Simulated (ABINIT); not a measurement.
# ZrO2 (Cubic zirconia): optical spectrum from first principles

Aim: the dielectric function of ZrO2 (Cubic zirconia), and the optical constants that follow from it. The cell comes from an older database entry, whose edges can differ from later determinations, mostly by under a per cent.

Main program and level: ABINIT 10.8.3; DFT, PBE, plane waves with norm-conserving potentials (PseudoDojo), scalar-relativistic, independent-particle linear optical response without local fields.

The database entry behind the starting cell differs from later determinations by our own check (about 0.5 % short), so it need not match the best structure at ambient conditions.

## Step 1: The starting structure

The structure is cubic, space group Fm-3m (No. 225). Conventional cell: a = 5.070 Å, b = 5.070 Å, c = 5.070 Å, α = 90.00°, β = 90.00°, γ = 90.00°. Zr has 8 O at 2.20 Å nearest. O has 4 Zr at 2.20 Å nearest. Farther neighbours and most contacts between anions are not listed.

## Step 2: Ground state, bands and velocity matrix elements

First the ground state: is it a metal or has it a gap?

This step: DFT, PBE, plane waves with norm-conserving potentials (PseudoDojo), scalar-relativistic, ground state, bands at fixed density and velocity matrix elements (ABINIT 10.8.3).

run.abi reads:

```
# ground state, bands on a dense mesh, and the derivatives d/dk of the wave functions
ndtset 3

ngkpt1 8 8 8
shiftk1 0.0 0.0 0.0
tolvrs1 1.0d-12
nband1 16
prtden1 1

iscf2 -2
getden2 1
ngkpt2 11 11 11
shiftk2 0.0 0.0 0.0
kptopt2 1
nband2 31
nbdbuf2 4
tolwfr2 1.0d-14

optdriver3 8
wfk_task3 "wfk_ddk"
prtevk3 1
getwfk3 2
getden3 1
iscf3 -2
ngkpt3 11 11 11
shiftk3 0.0 0.0 0.0
kptopt3 1
nband3 31

nshiftk 1
occopt 3
tsmear 0.001837
ecut 45.0
nstep 80
iomode 3
chksymbreak 0
chkprim 0
chksymtnons 0
acell 3*1.0 Angstrom
rprim
  0.000000000000 2.535000000000 2.535000000000
  2.535000000000 0.000000000000 2.535000000000
  2.535000000000 2.535000000000 0.000000000000
natom 3
ntypat 2
znucl 40 8
typat 1 2 2
xred
  0.000000000000 0.000000000000 0.000000000000
  0.750000000000 0.750000000000 0.750000000000
  0.250000000000 0.250000000000 0.250000000000
pseudos "Zr.upf, O.upf"
```

Started as:

```sh
mpirun -n 4 abinit run.abi
```

Numbers of over 12 decimals in the logs are rounded to 6 here.

The program printed:

```text
DATASET    1 : space group Fm -3 m (#225); Bravais cF (face-center cubic)
 DATASET    2 : space group Fm -3 m (#225); Bravais cF (face-center cubic)
 DATASET    3 : space group Fm -3 m (#225); Bravais cF (face-center cubic)
            ngfft          45      45      45
                         0.04688    0.04688    0.04688    0.04688    0.04688    0.02344
                         0.01172    0.04688    0.04688    0.04688    0.02344    0.01172
                         0.04688    0.02344    0.00586    0.04688    0.09375    0.04688
                         0.04688    0.09375    0.04688    0.02344    0.01172
                         0.00451    0.01803    0.01803    0.01803    0.01803    0.01803
                         0.01803    0.01803    0.01803    0.00902    0.00451    0.01803
                         0.01803    0.01803    0.01803    0.01803    0.01803    0.00902
                         0.00451    0.01803    0.01803    0.01803    0.01803    0.00902
                         0.00451    0.01803    0.01803    0.00902    0.00451    0.00902
                         0.01803    0.03606    0.03606    0.03606    0.01803    0.03606
                         0.03606    0.03606    0.03606    0.01803    0.01803    0.03606
                         0.00451    0.01803    0.01803    0.01803    0.01803    0.01803
                         0.01803    0.01803    0.01803    0.00902    0.00451    0.01803
                         0.01803    0.01803    0.01803    0.01803    0.01803    0.00902
                         0.00451    0.01803    0.01803    0.01803    0.01803    0.00902
                         0.00451    0.01803    0.01803    0.00902    0.00451    0.00902
                         0.01803    0.03606    0.03606    0.03606    0.01803    0.03606
[...]
== DATASET  1 ==================================================================
 Real(R)+Recip(G) space primitive vectors, cartesian coordinates (Bohr,Bohr^-1):
 R(1)=  0.0000000  4.7904557  4.7904557  G(1)= -0.1043742  0.1043742  0.1043742
 R(2)=  4.7904557  0.0000000  4.7904557  G(2)=  0.1043742 -0.1043742  0.1043742
 R(3)=  4.7904557  4.7904557  0.0000000  G(3)=  0.1043742  0.1043742 -0.1043742
 Unit cell volume ucvol=  2.1986722E+02 bohr^3
 Angles (23,13,12)=  6.00000000E+01  6.00000000E+01  6.00000000E+01 degrees
 getcut: wavevector=  0.0000  0.0000  0.0000  ngfft=  45  45  45
     iter   Etot(hartree)      deltaE(h)  residm     vres2
 ETOT  1  -83.569553231379    -8.357E+01 1.625E-01 1.991E+03
 ETOT  2  -83.107004739882     4.625E-01 6.455E-02 4.604E+03
 ETOT  3  -83.894587279999    -7.876E-01 1.120E-02 8.684E+01
 ETOT  4  -83.903040954881    -8.454E-03 3.485E-03 2.776E+01
 ETOT  5  -83.905674736546    -2.634E-03 1.247E-03 2.745E+00
 ETOT  6  -83.906198651752    -5.239E-04 1.921E-03 1.175E-01
 ETOT  7  -83.906223333313    -2.468E-05 7.923E-03 1.318E-03
 ETOT  8  -83.906223591895    -2.586E-07 9.422E-04 3.922E-05
 ETOT  9  -83.906223600544    -8.649E-09 2.696E-03 3.895E-07
 ETOT 10  -83.906223600531     1.296E-11 3.945E-04 2.080E-07
 ETOT 11  -83.906223600569    -3.800E-11 4.359E-04 1.561E-09
 ETOT 12  -83.906223600570    -9.237E-13 1.520E-04 3.529E-11
 ETOT 13  -83.906223600573    -2.444E-12 2.589E-04 2.920E-13
 At SCF step   13       vres2   =  2.92E-13 < tolvrs=  1.00E-12 =>converged.
 Cartesian components of stress tensor (hartree/bohr^3)
  sigma(1 1)= -2.15821509E-04  sigma(3 2)=  0.00000000E+00
  sigma(2 2)= -2.15821509E-04  sigma(3 1)=  0.00000000E+00
  sigma(3 3)= -2.15821509E-04  sigma(2 1)=  0.00000000E+00
 Mean square residual over all n,k,spin=   12.463E-07; max=  25.895E-05
 Fermi (or HOMO) energy (hartree) =   0.37091   Average Vxc (hartree)=  -0.44250
 Eigenvalues (hartree) for nkpt=  29  k points:
 kpt#   1, nband= 16, wtk=  0.00195, kpt=  0.0000  0.0000  0.0000 (reduced coord)
  -1.45083   -0.63584   -0.63584   -0.63584   -0.35406   -0.25800    0.12006    0.12006
   0.12006    0.29470    0.29470    0.29470    0.43928    0.43928    0.56063    0.66337
   2.00000    2.00000    2.00000    2.00000    2.00000    2.00000    2.00000    2.00000
   2.00000    2.00000    2.00000    2.00000    0.00000    0.00000    0.00000    0.00000
kinetic             :  3.66465337315403E+01
hartree             :  1.33790896199848E+01
xc                  : -1.84917746118708E+01
Ewald energy        : -6.78301088959846E+01
psp_core            :  3.40456237337219E+00
local_psp           : -5.11839633230916E+01
non_local_psp       :  1.69437505477018E-01
internal            : -8.39062236005727E+01
'-kT*entropy'       :  1.87894233115788E-15
total_energy        : -8.39062236005727E+01
total_energy_eV     : -2.28320465883683E+03
 Cartesian components of stress tensor (hartree/bohr^3)
  sigma(1 1)= -2.15821509E-04  sigma(3 2)=  0.00000000E+00
  sigma(2 2)= -2.15821509E-04  sigma(3 1)=  0.00000000E+00
  sigma(3 3)= -2.15821509E-04  sigma(2 1)=  0.00000000E+00
-Cartesian components of stress tensor (GPa)         [Pressure=  6.3497E+00 GPa]
== DATASET  2 ==================================================================
 Real(R)+Recip(G) space primitive vectors, cartesian coordinates (Bohr,Bohr^-1):
 R(1)=  0.0000000  4.7904557  4.7904557  G(1)= -0.1043742  0.1043742  0.1043742
 R(2)=  4.7904557  0.0000000  4.7904557  G(2)=  0.1043742 -0.1043742  0.1043742
 R(3)=  4.7904557  4.7904557  0.0000000  G(3)=  0.1043742  0.1043742 -0.1043742
 Unit cell volume ucvol=  2.1986722E+02 bohr^3
 Angles (23,13,12)=  6.00000000E+01  6.00000000E+01  6.00000000E+01 degrees
 getcut: wavevector=  0.0000  0.0000  0.0000  ngfft=  45  45  45
 Mean square residual over all n,k,spin=   45.048E-16; max=  99.786E-16
 Eigenvalues (hartree) for nkpt=  56  k points:
 kpt#   1, nband= 31, wtk=  0.00075, kpt=  0.0000  0.0000  0.0000 (reduced coord)
  -1.45083   -0.63584   -0.63584   -0.63584   -0.35406   -0.25800    0.12006    0.12006
   0.12006    0.29470    0.29470    0.29470    0.43928    0.43928    0.56063    0.66337
   0.66337    0.66337    0.84844    0.84844    0.84844    1.15769    1.19629    1.19629
   1.34163    1.34163    1.34163    1.39342    1.39342    1.39342    1.46539
== DATASET  3 ==================================================================
            ngfft          45      45      45
[...]
0.04688    0.09375    0.04688    0.02344    0.01172
[...]
0.03606    0.03606    0.03606    0.01803    0.01803    0.03606
                         0.00451    0.01803    0.01803    0.01803    0.01803    0.01803
                         0.01803    0.01803    0.01803    0.00902    0.00451    0.01803
                         0.01803    0.01803    0.01803    0.01803    0.01803    0.00902
                         0.00451    0.01803    0.01803    0.01803    0.01803    0.00902
                         0.00451    0.01803    0.01803    0.00902    0.00451    0.00902
                         0.01803    0.03606    0.03606    0.03606    0.01803    0.03606
                         0.03606    0.03606    0.03606    0.01803    0.01803    0.03606
[shortened to cell, iterations, levels, energies and stress; the echo of variables, forces, comments, warnings and credits are left out]
```

The job ended after 30 s (4 MPI ranks of AMD EPYC 9R45, shared host; peak memory 0.12 GiB).

This step gave:

* total energy: -83.91 Ha
* gap on the k-mesh: 3.432 eV
* direct gap on the mesh: 3.934 eV

There is a gap, 3.43 eV on this mesh (points off the mesh can give less), so no carriers' term is needed.

## Step 3: Optical response

The spectrum is a sum over vertical transitions between filled and empty bands at the fixed density, so many empty bands are needed.

This step: DFT, PBE, plane waves with norm-conserving potentials (PseudoDojo), scalar-relativistic, independent-particle linear optical response without local fields (ABINIT 10.8.3).

optic.abi reads:

```
&FILES
 ddkfile_1 = 'runo_DS3_1_EVK.nc',
 ddkfile_2 = 'runo_DS3_2_EVK.nc',
 ddkfile_3 = 'runo_DS3_3_EVK.nc',
 wfkfile = 'runo_DS2_WFK.nc'
/
&PARAMETERS
 broadening = 0.001837,
 domega = 0.0020212,
 maxomega = 0.80849,
 scissor = 0.0,
 tolerance = 0.002,
 nband_sum = 27
/
&COMPUTATIONS
 num_lin_comp = 1,
 lin_comp = 11,
 num_nonlin_comp = 0,
 num_linel_comp = 0,
 num_nonlin2_comp = 0
/
```

Started as:

```sh
optic optic.abi
```

The program printed:

```text

 OPTIC has originally been developed by
 S. Sharma, J. K. Dewhurst and C. Ambrosch-Draxl, Phys. Rev. B 67, 165332 (2003), and
 S. Sharma and C. Ambrosch-Draxl, Physica Scripta T 109 (2004).

 rprimd(bohr)      =   0.00000   4.79046   4.79046
                       4.79046   0.00000   4.79046
                       4.79046   4.79046   0.00000
 natom             =       3
 nkpt,mband        =      56      31
 ecut              =  45.00000 Ha
 newocc: new Fermi energy is       0.373311 , with nelect=     24.000000, Number of bisection calls: 7
 Fermi level: 10.1583  (eV)

 fermie            =   0.37331 Ha  10.15831 eV
 Scissor shift     =   0.00000 Ha
 Tolerance on closeness to singularities     =   0.00200 Ha
 Smearing factor      =   0.00184 Ha
 Will use the antiresonant approximation (meaning that the antiresonant terms are neglected)
 Will not perform the bands decomposition
 linear coeffs to be calculated :
 11
 non-linear coeffs to be calculated :

 electronic part of electro-optic coeffs to be calculated :

 non-linear coeffs (V2) to be calculated :

 linear optic matrix elements will be printed :0
 optic : Call pmat2cart
 No scissor shift to be applied. Returning to main optic routine.
 optic : Call linopt
  linopt            1           1
 calculated the component:           1           1   of dielectric function
  with broadening:         (0.000000,1.83700000000000009E-003)
 and scissors shift:   0.000000
 energy window:   75.986740      eV   2.792461      Ha
 optic : Call nlinopt
 optic : Call linelop
 optic : Call nonlinopt

================================================================================

 Calculation completed.
-
program: optic
version: 10.8.3
start_datetime:
end_datetime:
overall_cpu_time:           0.1
overall_wall_time:           0.1
mpi_procs: 1
omp_threads: 1
...
```

It took 0.68 s on 1 thread; peak memory 0.05 GiB.

Numbers from this step:

| Property | Result |
| --- | --- |
| electronic dielectric constant ε∞, mean over x, y and z (by symmetry where fewer were run) | 5.781 |
| centre of weight of the strongest loss peak in the window | 13.64 eV |

The Im ε, E ∥ x has structure finer than the step of the table below, so its rows give means over 0.5 eV, whole bins alone (the curve runs from 0.0550 to 21.9 eV). Peaks (eV: height): 5.94: 5.88, 6.27: 10.2, 6.82: 7.69, 7.09: 10.3, 7.86: 11.8, 8.14: 13.8, 8.63: 12.2.

Sum at mesh points, not converged in k; values under the direct gap are tails of Lorentzian lines. Im ε, E ∥ x against photon energy; means over each step:

photon energy (eV), Im ε, E ∥ x and a bar:
```
      0.5        0.0 
      1.0        0.0 
      1.5        0.0 
      2.0        0.0 
      2.5        0.0 
      3.0        0.1 
      3.5        0.1 
      4.0        1.3 ###
      4.5        3.5 #########
      5.0        4.0 ##########
      5.5        4.7 ############
      6.0        4.7 ############
      6.5        5.9 ###############
      7.0        7.3 ###################
      7.5        9.8 #########################
      8.0       11.6 ##############################
      8.5       11.1 #############################
      9.0        7.7 ####################
      9.5        5.0 #############
     10.0        4.6 ############
     10.5        3.8 ##########
     11.0        3.5 #########
     11.5        2.2 ######
     12.0        1.6 ####
     12.5        1.1 ###
     13.0        0.5 #
     13.5        0.4 #
     14.0        0.5 #
     14.5        0.7 ##
     15.0        0.9 ##
     15.5        1.0 ###
     16.0        1.1 ###
     16.5        1.1 ###
     17.0        0.6 ##
     17.5        0.5 #
     18.0        0.6 #
     18.5        0.9 ##
     19.0        1.7 ####
     19.5        1.7 ####
     20.0        2.5 ######
     20.5        2.4 ######
     21.0        3.0 ########
     21.5        1.8 #####
```

The reflectivity at normal incidence, E ∥ x has structure finer than the step of the table below, so its rows give means over 0.5 eV, whole bins alone (the curve runs from 0.0550 to 21.9 eV). Peaks (eV: height): 8.91: 56.9, 10.23: 48.0, 11.05: 53.6, 11.71: 54.5, 12.70: 63.8, 13.03: 66.5, 13.53: 41.8.

Sum at mesh points, not converged in k. Table of reflectivity at normal incidence, E ∥ x by photon energy; means over each step:

photon energy (eV), reflectivity at normal incidence, E ∥ x (%) and a bar:
```
      0.5       17.1 #########
      1.0       17.3 #########
      1.5       17.7 #########
      2.0       18.2 #########
      2.5       19.0 ##########
      3.0       20.2 ##########
      3.5       22.3 ###########
      4.0       26.3 ##############
      4.5       25.9 #############
      5.0       26.5 ##############
      5.5       26.5 ##############
      6.0       27.1 ##############
      6.5       28.2 ###############
      7.0       31.7 #################
      7.5       35.9 ###################
      8.0       40.3 #####################
      8.5       44.5 ########################
      9.0       50.9 ###########################
      9.5       45.3 ########################
     10.0       43.5 #######################
     10.5       38.7 #####################
     11.0       46.7 #########################
     11.5       51.5 ############################
     12.0       47.1 #########################
     12.5       55.4 ##############################
     13.0       55.6 ##############################
     13.5       33.9 ##################
     14.0        6.8 ###
     14.5        4.1 #
     15.0        5.3 ##
     15.5        5.2 ##
     16.0        6.0 ##
     16.5        7.6 ###
     17.0        3.8 #
     17.5        1.6 
     18.0        2.5 
     18.5        5.1 ##
     19.0        9.0 ####
     19.5        9.0 ####
     20.0       13.7 #######
     20.5       14.7 #######
     21.0       18.8 ##########
     21.5       23.3 ############
```

The loss function −Im 1/ε at q → 0, E ∥ x has structure finer than the step of the table below, so its rows give means over 1 eV, whole bins alone (the curve runs from 0.0550 to 21.9 eV). Peaks (eV: height): 13.6: 3.70, 15.1: 0.950, 16.8: 1.05, 21.5: 0.793.

Sum at mesh points, not converged in k; values under the direct gap are tails of Lorentzian lines. The loss function −Im 1/ε at q → 0, E ∥ x by energy loss; means over each step:

| energy loss (eV) | loss function −Im 1/ε at q → 0, E ∥ x |
| --- | --- |
| 1 | 2.8e-4 |
| 2 | 6.2e-4 |
| 3 | 0.00124 |
| 4 | 0.0183 |
| 5 | 0.0485 |
| 6 | 0.0653 |
| 7 | 0.0643 |
| 8 | 0.0807 |
| 9 | 0.109 |
| 10 | 0.194 |
| 11 | 0.202 |
| 12 | 0.300 |
| 13 | 0.796 |
| 14 | 1.57 |
| 15 | 0.595 |
| 16 | 0.571 |
| 17 | 0.622 |
| 18 | 0.228 |
| 19 | 0.239 |
| 20 | 0.288 |
| 21 | 0.348 |

Optical constants at common wavelengths, from n + ik = √ε:

| wavelength (nm) | n | k | R (%) | 1/α |
| --- | --- | --- | --- | --- |
| 1550 | 2.42 | 0.002 | 17.2 | 79 µm |
| 1064 | 2.43 | 0.002 | 17.4 | 36 µm |
| 800 | 2.45 | 0.003 | 17.7 | 19 µm |
| 633 | 2.48 | 0.005 | 18.2 | 11 µm |
| 405 | 2.65 | 0.011 | 20.4 | 2.8 µm |
| 308 | 3.06 | 0.233 | 26.0 | 105 nm |
| 193 | 2.53 | 0.852 | 23.5 | 18 nm |

Below the direct gap, k and the depth come from the tails of the Lorentzian lines, not from transitions.

Rows near the edge hang on the gap, which this functional as a rule makes too small, and phonon-assisted absorption is left out.

## Step 4: Summary of results

| Item | Value |
| --- | --- |
| electronic dielectric constant ε∞, mean over x, y and z (by symmetry where fewer were run) (independent particles) | 5.78 |
| centre of weight of the strongest loss peak in the window, first axis | 13.6 eV |

What this shows: At this level (PBE, independent particles) ZrO2 has ε∞ = 5.78 and n = 2.42 at 1550 nm. On the mesh the gap is 3.43 eV and the least direct gap 3.93 eV, so on this mesh the band edges lie at different points. Excitons and phonon-assisted transitions are missing, and so are local fields; PBE gaps are as a rule too small, which pulls the onset down and ε∞ up. The sum runs over mesh points 0.20 Å⁻¹ apart with no interpolation, so peaks are partly noise of the mesh and static values carry its error. Besides steps told in other documents, this task had 1 run with a known fault of program or setting; those not told in a step above aren't shown.

[Logs are printed without paths, hosts, clocks, repeated set-up lines and the standing remarks that a program may print on its own settings, such as how far it seeks lower states.]

[Hosts, paths, dates, database ids (printed as entryN), source tags and the programs' standing remarks are cut or masked in the printed files.]
